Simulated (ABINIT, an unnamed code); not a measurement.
# Rhodium (Fm-3m): electron-phonon coupling, part 5 of 6

How strong is the electron-phonon coupling in Rhodium (Fm-3m)?

ABINIT 10.8.3; DFT PBE, scalar-relativistic, plane waves, PseudoDojo norm-conserving pseudopotentials.

So far, electron-phonon coupling constant: step 10 (coupling on the Fermi surface) 0.396. Also logarithmic mean frequency weighted by the coupling (K): step 10 242. The relaxed cell has a = 3.833 Å (conventional setting).

The database entry behind the starting cell differs from later determinations by our own check (an axis about 0.2 % short against later determinations), so it need not match the best structure at ambient conditions.

## Step 11: Coupling on the Fermi surface

The same sum with Gaussians of 0.14 eV shows how far λ hangs on the way of summing.

eph.abi reads:

```
# electron-phonon driver
optdriver 7
eph_task 1
getwfk_filepath "nscfo_WFK"
getddb_filepath "all_DDB"
getdvdb_filepath "all_DVDB"
ddb_ngqpt 6 6 6
eph_intmeth 1
eph_fsmear 0.005
eph_fsewin 0.15
symdynmat 0
dipdip 0
dipquad 0
quadquad 0
ph_ngqpt 18 18 18
ph_nqshift 1
ph_qshift 0.0 0.0 0.0
ph_intmeth 1
ph_smear 3.0 meV
ph_ndivsm 8
ph_nqpath 3
ph_qpath 
    0.0 0.0 0.0
    0.5 0.0 0.5
    0.625 0.25 0.625
prtphdos 0

# basis, mesh and filling
ecut 40.0
ngkpt 24 24 24
nshiftk 1
shiftk 0.0 0.0 0.0
istwfk *1
occopt 7
tsmear 0.01
nband 15
nstep 100
diemac 1000000.0
prtebands 0
prtgsr 0

# cell and atoms
acell 3*1.0 Angstrom
rprim 
    0.0 1.916672051 1.916672051
    1.916672051 0.0 1.916672051
    1.916672051 1.916672051 0.0
ntypat 1
znucl 45
natom 1
typat 1
xred 
    0.0 0.0 0.0
pp_dirpath "./pseudo"
pseudos "Rh.upf"
```

Run with:

```console
OMP_NUM_THREADS=1 mpirun -n 16 abinit eph.abi > eph.log
```

eph.abo, the main output file:

```text
[banners, grids, parts of the stress and lines that vanish by symmetry left out]
- input  file    -> eph.abi
- output file    -> eph.abo
- root for input  files -> ephi
- root for output files -> epho

 Symmetries : space group Fm -3 m (#225); Bravais cF (face-center cubic)
================================================================================
 Values of the parameters that define the memory need of the present run
     intxc =       0    ionmov =       0      iscf =       7    lmnmax =       6
     lnmax =       6     mgfft =      30  mpssoang =       3    mqgrid =    3001
     natom =       1  nloc_mem =       1    nspden =       1   nspinor =       1
    nsppol =       1      nsym =      48    n1xccc =    2501    ntypat =       1
    occopt =       7   xclevel =       2
-    mband =          15        mffmem =           1         mkmem =          26
       mpw =        1174          nfft =       27000          nkpt =         413
================================================================================
================================================================================

--------------------------------------------------------------------------------
------------- Echo of variables that govern the present computation ------------
--------------------------------------------------------------------------------
-
- outvars: echo of selected default values
-   iomode0 =  0 , fftalg0 =312 , wfoptalg0 =  0
-
- outvars: echo of global parameters not present in the input file
-  max_nthreads =    1
-
 -outvars: echo values of preprocessed input variables --------
            acell      1.8897261259E+00  1.8897261259E+00  1.8897261259E+00 Bohr
              amu      1.02905500E+02
        ddb_ngqpt        6    6    6
           dipdip           0
          dipquad           0
             ecut      4.00000000E+01 Hartree
       eph_fsewin      1.50000000E-01 Hartree
       eph_fsmear      5.00000000E-03 Hartree
      eph_intmeth           1
-          fftalg         312
           istwfk        1    0    0    0    0    0    0    0    0    0
                         0    0    1    0    0    0    0    0    0    0
                         0    0    0    0    0    0    0    0    0    0
                         0    0    0    0    0    0    0    0    0    0
                         0    0    0    0    0    0    0    0    0    0
                       outvar_i_n : Printing only first  50 k-points.
              ixc     -101130
              kpt      0.00000000E+00  0.00000000E+00  0.00000000E+00
                       4.16666667E-02  0.00000000E+00  0.00000000E+00
                       8.33333333E-02  0.00000000E+00  0.00000000E+00
                       1.25000000E-01  0.00000000E+00  0.00000000E+00
                       [...]
                       outvar_i_n : Printing only first  50 k-points.
         kptrlatt       24    0    0      0   24    0      0    0   24
          kptrlen      1.22934256E+02
P           mkmem          26
            natom           1
            nband          15
            ngfft          30      30      30
             nkpt         413
            nstep         100
             nsym          48
           ntypat           1
              occ      2.000000  2.000000  2.000000  2.000000  2.000000  2.000000
                       2.000000  2.000000  1.000000  0.000000  0.000000  0.000000
                       0.000000  0.000000  0.000000
                       2.000000  2.000000  2.000000  2.000000  2.000000  2.000000
                       [...]
                       prtocc : prtvol=0, do not print more k-points.
           occopt           7
        optdriver           7
       ph_intmeth        1
        ph_ndivsm           8
         ph_ngqpt       18   18   18
        ph_nqpath           3
         ph_smear      1.10247967E-04 Hartree
        prtebands           0
           prtgsr           0
         prtphdos           0
         quadquad           0
            rprim      0.0000000000E+00  1.9166720510E+00  1.9166720510E+00
                       1.9166720510E+00  0.0000000000E+00  1.9166720510E+00
                       1.9166720510E+00  1.9166720510E+00  0.0000000000E+00
          spgroup         225
        symdynmat        0
           symrel      1  0  0   0  1  0   0  0  1      -1  0  0   0 -1  0   0  0 -1
                       0 -1  1   0 -1  0   1 -1  0       0  1 -1   0  1  0  -1  1  0
                      -1  0  0  -1  0  1  -1  1  0       1  0  0   1  0 -1   1 -1  0
                       0  1 -1   1  0 -1   0  0 -1       0 -1  1  -1  0  1   0  0  1
                       [...]
            typat      1
              wtk        0.00007    0.00058    0.00058    0.00058    0.00058    0.00058
                         0.00058    0.00058    0.00058    0.00058    0.00058    0.00058
                         0.00029    0.00043    0.00174    0.00174    0.00174    0.00174
                         0.00174    0.00174    0.00174    0.00174    0.00174    0.00174
                       [...]
                       outvars : Printing only first  50 k-points.
            znucl       45.00000

================================================================================

 chkinp: Checking input parameters for consistency.

================================================================================
== DATASET  1 ==================================================================
-   mpi_nproc: 16, omp_nthreads: 1 (-1 if OMP is not activated)

--- !DatasetInfo
iteration_state: {dtset: 1, }
dimensions: {natom: 1, nkpt: 413, mband: 15, nsppol: 1, nspinor: 1, nspden: 1, mpw: 1174, }
cutoff_energies: {ecut:  40.0, pawecutdg:  -1.0, }
electrons: {nelect:   1.70000000E+01, charge:   0.00000000E+00, occopt:   7.00000000E+00, tsmear:   1.00000000E-02, }
meta: {optdriver: 7, eph_task: 1, }
...

 mkfilename: getwfk from: nscfo_WFK

 mkfilename: getddb from: all_DDB

 mkfilename: getdvdb from: all_DVDB

- Reading GS states from WFK file: nscfo_WFK
- Reading DDB from file: all_DDB
- Reading DVDB from file: all_DVDB

  ==== Info on the Cryst% object ====
 Real(R)+Recip(G) space primitive vectors, cartesian coordinates (Bohr,Bohr^-1):
 R(1)=  0.0000000  3.6219852  3.6219852  G(1)= -0.1380458  0.1380458  0.1380458
 R(2)=  3.6219852  0.0000000  3.6219852  G(2)=  0.1380458 -0.1380458  0.1380458
 R(3)=  3.6219852  3.6219852  0.0000000  G(3)=  0.1380458  0.1380458 -0.1380458
 Unit cell volume ucvol=  9.5032035E+01 bohr^3
 Angles (23,13,12)=  6.00000000E+01  6.00000000E+01  6.00000000E+01 degrees
 Time-reversal symmetry is present
 Reduced atomic positions [iatom, xred, symbol]:
    1)    0.0000000  0.0000000  0.0000000  Rh

 DDB file with 16 blocks has been read.
- Cannot find dielectric tensor and Born effective charges in DDB file: all_DDB
 Values initialized with zeros.
- Cannot find quadrupole tensor in DDB file: all_DDB
 Values initialized with zeros.
       Homogeneous q point set in the B.Z.
 Grid q points  :      216
 greater than 80, so only write 20 of them
  1)   0.00000000E+00  0.00000000E+00  0.00000000E+00
  2)   1.66666667E-01  0.00000000E+00  0.00000000E+00
  3)   3.33333333E-01  0.00000000E+00  0.00000000E+00
  4)   5.00000000E-01  0.00000000E+00  0.00000000E+00
  5)  -3.33333333E-01  0.00000000E+00  0.00000000E+00
  6)  -1.66666667E-01  0.00000000E+00  0.00000000E+00
  7)   0.00000000E+00  1.66666667E-01  0.00000000E+00
  8)   1.66666667E-01  1.66666667E-01  0.00000000E+00
  9)   3.33333333E-01  1.66666667E-01  0.00000000E+00
 10)   5.00000000E-01  1.66666667E-01  0.00000000E+00
 11)  -3.33333333E-01  1.66666667E-01  0.00000000E+00
 12)  -1.66666667E-01  1.66666667E-01  0.00000000E+00
 13)   0.00000000E+00  3.33333333E-01  0.00000000E+00
 14)   1.66666667E-01  3.33333333E-01  0.00000000E+00
 15)   3.33333333E-01  3.33333333E-01  0.00000000E+00
 16)   5.00000000E-01  3.33333333E-01  0.00000000E+00
 17)  -3.33333333E-01  3.33333333E-01  0.00000000E+00
 18)  -1.66666667E-01  3.33333333E-01  0.00000000E+00
 19)   0.00000000E+00  5.00000000E-01  0.00000000E+00
 20)   1.66666667E-01  5.00000000E-01  0.00000000E+00

 The interatomic forces have been obtained

--- Pseudopotential description ------------------------------------------------
- pspini: atom type   1  psp file is ./pseudo/Rh.upf

   3.63592509E+02                                ecore*ucvol(ha*bohr**3)
--------------------------------------------------------------------------------

 Linear tetrahedron method.
 Mesh step:  10.0 (meV) with npts: 11889
 From emin: -69.3 to emax:  49.6 (eV)
 Number of k-points in the IBZ: 413
 Fermi level:   1.58386156E+01 (eV)
 Total electron DOS at Fermi level in states/eV:   1.34764574E+00
 Total number of electrons at eF:   17.0

- Writing electron DOS to file: epho_EDOS

 ==== Fermi surface info ====
 FS integration done with gaussian method and broadening:  0.1 (meV)
 Total number of k-points in the full mesh: 13824
 For spin: 1
    Number of BZ k-points close to the Fermi surface: 13824 [100.0 %]
    Maximum number of bands crossing the Fermi level: 5
    min band: 6
    Max band: 10

 q-point =    0.000000E+00    0.000000E+00    0.000000E+00
 Mode number    Frequency (Ha)  Linewidth (Ha)  Lambda(q,n)
    1        0.000000E+00    0.000000E+00    0.000000E+00
    2        0.000000E+00    0.000000E+00    0.000000E+00
    3        0.000000E+00    0.000000E+00    0.000000E+00

 q-point =    1.666667E-01    0.000000E+00    0.000000E+00
 Mode number    Frequency (Ha)  Linewidth (Ha)  Lambda(q,n)
    1        3.399549E-04    8.372427E-07    6.288290E-02
    2        3.399549E-04    8.372290E-07    6.288187E-02
    3        6.614940E-04    2.298620E-06    4.559729E-02

 q-point =    3.333333E-01    0.000000E+00    0.000000E+00
 Mode number    Frequency (Ha)  Linewidth (Ha)  Lambda(q,n)
    1        5.172347E-04    5.865530E-06    1.903074E-01
    2        5.172347E-04    5.865498E-06    1.903064E-01
    3        9.932346E-04    1.161447E-05    1.021926E-01

 q-point =    5.000000E-01    0.000000E+00    0.000000E+00
 Mode number    Frequency (Ha)  Linewidth (Ha)  Lambda(q,n)
    1        6.086958E-04    5.924129E-06    1.387866E-01
    2        6.086958E-04    5.924111E-06    1.387862E-01
    3        1.061106E-03    8.933884E-06    6.887266E-02

 q-point =    1.666667E-01    1.666667E-01    0.000000E+00
 Mode number    Frequency (Ha)  Linewidth (Ha)  Lambda(q,n)
    1        4.498978E-04    1.364967E-06    5.853535E-02
    2        4.498978E-04    1.364967E-06    5.853535E-02
[...]
q-point =    3.333333E-01    1.666667E-01    0.000000E+00
 Mode number    Frequency (Ha)  Linewidth (Ha)  Lambda(q,n)
[...]
q-point =    5.000000E-01    1.666667E-01    0.000000E+00
 Mode number    Frequency (Ha)  Linewidth (Ha)  Lambda(q,n)
[...]
q-point =   -3.333333E-01    1.666667E-01    0.000000E+00
 Mode number    Frequency (Ha)  Linewidth (Ha)  Lambda(q,n)
[...]
q-point =   -1.666667E-01    1.666667E-01    0.000000E+00
 Mode number    Frequency (Ha)  Linewidth (Ha)  Lambda(q,n)
[...]
q-point =    3.333333E-01    3.333333E-01    0.000000E+00
 Mode number    Frequency (Ha)  Linewidth (Ha)  Lambda(q,n)
[...]
q-point =    5.000000E-01    3.333333E-01    0.000000E+00
 Mode number    Frequency (Ha)  Linewidth (Ha)  Lambda(q,n)
[...]
q-point =   -3.333333E-01    3.333333E-01    0.000000E+00
 Mode number    Frequency (Ha)  Linewidth (Ha)  Lambda(q,n)
[...]
q-point =    5.000000E-01    5.000000E-01    0.000000E+00
 Mode number    Frequency (Ha)  Linewidth (Ha)  Lambda(q,n)
[...]
q-point =    5.000000E-01    3.333333E-01    1.666667E-01
 Mode number    Frequency (Ha)  Linewidth (Ha)  Lambda(q,n)
[...]
3        9.637029E-04    9.495352E-06    8.874594E-02

 q-point =   -3.333333E-01    3.333333E-01    1.666667E-01
 Mode number    Frequency (Ha)  Linewidth (Ha)  Lambda(q,n)
    1        7.687898E-04    1.089201E-05    1.599619E-01
    2        7.931773E-04    1.757893E-05    2.425356E-01
    3        9.194093E-04    1.450325E-05    1.489263E-01

 q-point =   -3.333333E-01    5.000000E-01    1.666667E-01
 Mode number    Frequency (Ha)  Linewidth (Ha)  Lambda(q,n)
    1        7.898150E-04    1.522360E-05    2.118314E-01
    2        8.615368E-04    1.147429E-05    1.341844E-01
    3        9.266566E-04    1.360943E-05    1.375707E-01

 lambda=   0.3934

== END DATASET(S) ==============================================================
================================================================================

 -outvars: echo values of variables after computation
            acell      1.8897261259E+00  1.8897261259E+00  1.8897261259E+00 Bohr
           etotal      0.0000000000E+00
            fcart      0.0000000000E+00  0.0000000000E+00  0.0000000000E+00
           strten      0.0000000000E+00  0.0000000000E+00  0.0000000000E+00
================================================================================
```

Read from the output:

```
electron-phonon coupling constant                   : 0.3934
logarithmic mean frequency weighted by the coupling : 240.6 K
```

Couplings of single modes at the solved wavevectors; frequencies and widths converted from Hartree. Mode couplings, the first 40 of 45 rows:

| q (fractions) | mode | frequency (cm⁻¹) | lambda | linewidth (GHz) |
| --- | --- | --- | --- | --- |
| 0.1667 0 0 | 1 | 74.6 | 0.0629 | 5.51 |
| 0.1667 0 0 | 2 | 74.6 | 0.0629 | 5.51 |
| 0.1667 0 0 | 3 | 145.2 | 0.0456 | 15.12 |
| 0.3333 0 0 | 1 | 113.5 | 0.1903 | 38.59 |
| 0.3333 0 0 | 2 | 113.5 | 0.1903 | 38.59 |
| 0.3333 0 0 | 3 | 218 | 0.1022 | 76.42 |
| 0.5 0 0 | 1 | 133.6 | 0.1388 | 38.98 |
| 0.5 0 0 | 2 | 133.6 | 0.1388 | 38.98 |
| 0.5 0 0 | 3 | 232.9 | 0.0689 | 58.78 |
| 0.1667 0.1667 0 | 1 | 98.7 | 0.0585 | 8.98 |
| 0.1667 0.1667 0 | 2 | 98.7 | 0.0585 | 8.98 |
| 0.1667 0.1667 0 | 3 | 153.4 | 0.0192 | 7.11 |
| 0.3333 0.1667 0 | 1 | 131.8 | 0.0984 | 26.89 |
| 0.3333 0.1667 0 | 2 | 148.6 | 0.0439 | 15.25 |
| 0.3333 0.1667 0 | 3 | 204 | 0.0753 | 49.33 |
| 0.5 0.1667 0 | 1 | 148.7 | 0.1123 | 39.09 |
| 0.5 0.1667 0 | 2 | 155.8 | 0.1894 | 72.37 |
| 0.5 0.1667 0 | 3 | 222.4 | 0.1045 | 81.33 |
| -0.3333 0.1667 0 | 1 | 131.5 | 0.1845 | 50.19 |
| -0.3333 0.1667 0 | 2 | 159.1 | 0.136 | 54.14 |
| -0.3333 0.1667 0 | 3 | 217.8 | 0.1078 | 80.47 |
| -0.1667 0.1667 0 | 1 | 113.9 | 0.0388 | 7.92 |
| -0.1667 0.1667 0 | 2 | 138.5 | 0.0527 | 15.91 |
| -0.1667 0.1667 0 | 3 | 188.3 | 0.065 | 36.25 |
| 0.3333 0.3333 0 | 1 | 154.4 | 0.1172 | 43.94 |
| 0.3333 0.3333 0 | 2 | 154.4 | 0.1172 | 43.94 |
| 0.3333 0.3333 0 | 3 | 217.7 | 0.0917 | 68.38 |
| 0.5 0.3333 0 | 1 | 162.4 | 0.1754 | 72.77 |
| 0.5 0.3333 0 | 2 | 180.3 | 0.1634 | 83.58 |
| 0.5 0.3333 0 | 3 | 215.1 | 0.1221 | 88.95 |
| -0.3333 0.3333 0 | 1 | 143.3 | 0.2853 | 92.16 |
| -0.3333 0.3333 0 | 2 | 183.8 | 0.2362 | 125.6 |
| -0.3333 0.3333 0 | 3 | 186.7 | 0.295 | 161.8 |
| 0.5 0.5 0 | 1 | 178.1 | 0.1931 | 96.43 |
| 0.5 0.5 0 | 2 | 178.1 | 0.1931 | 96.43 |
| 0.5 0.5 0 | 3 | 224 | 0.1821 | 143.9 |
| 0.5 0.3333 0.1667 | 1 | 165.6 | 0.0798 | 34.47 |
| 0.5 0.3333 0.1667 | 2 | 169.8 | 0.1167 | 52.91 |
| 0.5 0.3333 0.1667 | 3 | 211.5 | 0.0887 | 62.48 |
| -0.3333 0.3333 0.1667 | 1 | 168.7 | 0.16 | 71.67 |

ω_log is not in the output file: it is worked out here from the mode couplings with the weights of the stars. The run also writes an interpolated α²F; it is smeared by 3 meV, which distorts soft spectra, and is not used here.

λ sums to 0.39 on the q mesh, where the acoustic modes at Γ count as zero, against 0.40 by tetrahedra; the strongest single coupling, 0.29, is that of mode 3 at q = (-0.3333 0.3333 0).

## Step 12: Electron-phonon sums

The same sum with Gaussians of 0.27 eV shows how far λ hangs on the way of summing.

Changes to eph.abi since step 11:

```diff
@@ -8,3 +8,3 @@
 eph_intmeth 1
-eph_fsmear 0.005
+eph_fsmear 0.01
 eph_fsewin 0.15
```

eph.abo, the main output file:

```text
[banners, grids, parts of the stress and lines that vanish by symmetry left out]
- input  file    -> eph.abi
- output file    -> eph.abo
- root for input  files -> ephi
[...]
Symmetries : space group Fm -3 m (#225); Bravais cF (face-center cubic)
[...]
mpw =        1174          nfft =       27000          nkpt =         413
[...]
== DATASET  1 ==================================================================
[...]
cutoff_energies: {ecut:  40.0, pawecutdg:  -1.0, }
[...]
Total number of k-points in the full mesh: 13824
[...]
lambda=   0.4350
[...]
fcart      0.0000000000E+00  0.0000000000E+00  0.0000000000E+00
           strten      0.0000000000E+00  0.0000000000E+00  0.0000000000E+00
================================================================================

[key lines of the parts left out:]
Fermi level:   1.58386156E+01 (eV)
```

Hardware: 16 MPI ranks.

Read from the output:

```
electron-phonon coupling constant                   : 0.435
logarithmic mean frequency weighted by the coupling : 238.5 K
```

Couplings of single modes at the solved wavevectors; frequencies and widths converted from Hartree. Mode couplings, the first 40 of 45 rows:

| q (fractions) | mode | frequency (cm⁻¹) | lambda | linewidth (GHz) |
| --- | --- | --- | --- | --- |
| 0.1667 0 0 | 1 | 74.6 | 0.0957 | 8.38 |
| 0.1667 0 0 | 2 | 74.6 | 0.0957 | 8.38 |
| 0.1667 0 0 | 3 | 145.2 | 0.0552 | 18.3 |
| 0.3333 0 0 | 1 | 113.5 | 0.1831 | 37.13 |
| 0.3333 0 0 | 2 | 113.5 | 0.1831 | 37.13 |
| 0.3333 0 0 | 3 | 218 | 0.0946 | 70.74 |
| 0.5 0 0 | 1 | 133.6 | 0.1615 | 45.36 |
| 0.5 0 0 | 2 | 133.6 | 0.1615 | 45.36 |
| 0.5 0 0 | 3 | 232.9 | 0.0868 | 74.07 |
| 0.1667 0.1667 0 | 1 | 98.7 | 0.0885 | 13.57 |
| 0.1667 0.1667 0 | 2 | 98.7 | 0.0885 | 13.57 |
| 0.1667 0.1667 0 | 3 | 153.4 | 0.0269 | 9.96 |
| 0.3333 0.1667 0 | 1 | 131.8 | 0.1069 | 29.23 |
| 0.3333 0.1667 0 | 2 | 148.6 | 0.0762 | 26.45 |
| 0.3333 0.1667 0 | 3 | 204 | 0.0798 | 52.23 |
| 0.5 0.1667 0 | 1 | 148.7 | 0.1332 | 46.37 |
| 0.5 0.1667 0 | 2 | 155.8 | 0.2048 | 78.26 |
| 0.5 0.1667 0 | 3 | 222.4 | 0.1095 | 85.23 |
| -0.3333 0.1667 0 | 1 | 131.5 | 0.2032 | 55.28 |
| -0.3333 0.1667 0 | 2 | 159.1 | 0.1419 | 56.51 |
| -0.3333 0.1667 0 | 3 | 217.8 | 0.1088 | 81.19 |
| -0.1667 0.1667 0 | 1 | 113.9 | 0.0644 | 13.15 |
| -0.1667 0.1667 0 | 2 | 138.5 | 0.0776 | 23.44 |
| -0.1667 0.1667 0 | 3 | 188.3 | 0.0645 | 35.99 |
| 0.3333 0.3333 0 | 1 | 154.4 | 0.1373 | 51.51 |
| 0.3333 0.3333 0 | 2 | 154.4 | 0.1373 | 51.51 |
| 0.3333 0.3333 0 | 3 | 217.7 | 0.1073 | 80.04 |
| 0.5 0.3333 0 | 1 | 162.4 | 0.1836 | 76.2 |
| 0.5 0.3333 0 | 2 | 180.3 | 0.1878 | 96.08 |
| 0.5 0.3333 0 | 3 | 215.1 | 0.1245 | 90.69 |
| -0.3333 0.3333 0 | 1 | 143.3 | 0.2868 | 92.65 |
| -0.3333 0.3333 0 | 2 | 183.8 | 0.2313 | 123 |
| -0.3333 0.3333 0 | 3 | 186.7 | 0.2741 | 150.3 |
| 0.5 0.5 0 | 1 | 178.1 | 0.1887 | 94.23 |
| 0.5 0.5 0 | 2 | 178.1 | 0.1887 | 94.23 |
| 0.5 0.5 0 | 3 | 224 | 0.1479 | 116.9 |
| 0.5 0.3333 0.1667 | 1 | 165.6 | 0.1197 | 51.68 |
| 0.5 0.3333 0.1667 | 2 | 169.8 | 0.1432 | 64.93 |
| 0.5 0.3333 0.1667 | 3 | 211.5 | 0.0994 | 69.95 |
| -0.3333 0.3333 0.1667 | 1 | 168.7 | 0.1883 | 84.37 |

ω_log is not in the output file: it is worked out here from the mode couplings with the weights of the stars. The run also writes an interpolated α²F; it is smeared by 3 meV, which distorts soft spectra, and is not used here.

λ sums to 0.43 on the q mesh, where the acoustic modes at Γ count as zero, against 0.40 by tetrahedra; the strongest single coupling, 0.29, is that of mode 1 at q = (-0.3333 0.3333 0).

## Step 13: The ways of summing compared

On a dense enough mesh, tetrahedra and narrow Gaussians give the same coupling.

λ by way of summing:

| Fermi-surface sums | lambda (q mesh) | ω_log (K) |
| --- | --- | --- |
| tetrahedra | 0.3963 | 241.6 |
| Gaussian 0.005 Ha | 0.3934 | 240.6 |
| Gaussian 0.01 Ha | 0.435 | 238.5 |

On the q mesh λ spans 0.39 to 0.43, so the totals agree within 11 %; the q mesh is not tested by this.

## Step 14: Transition temperature

The McMillan formula in Allen and Dynes' form turns λ and ω_log into an estimate; the Coulomb term μ* isn't computed, so a range is typed.

From lambda and omega_log of the tetrahedron sum on the q mesh; mu* is typed. Tc by μ*:

| mu* | Tc (K) |
| --- | --- |
| 0.1 | 0.962 |
| 0.13 | 0.41 |
| 0.16 | 0.127 |

With λ = 0.40 (the sum on the mesh) the estimate falls from 0.96 to 0.13 K over the range of μ*; Tc hangs exponentially on λ, whose q mesh was not tested.

[end of part 5 of 6]

[Host names and launcher messages were left out of these logs when they were recorded.]

[Logs are printed without paths, hosts, clocks, repeated set-up lines and the standing remarks that a program may print on its own settings, such as how far it seeks lower states.]

[Hosts, paths, dates, database ids (printed as entryN), source tags and the programs' standing remarks are cut or masked in the printed files.]
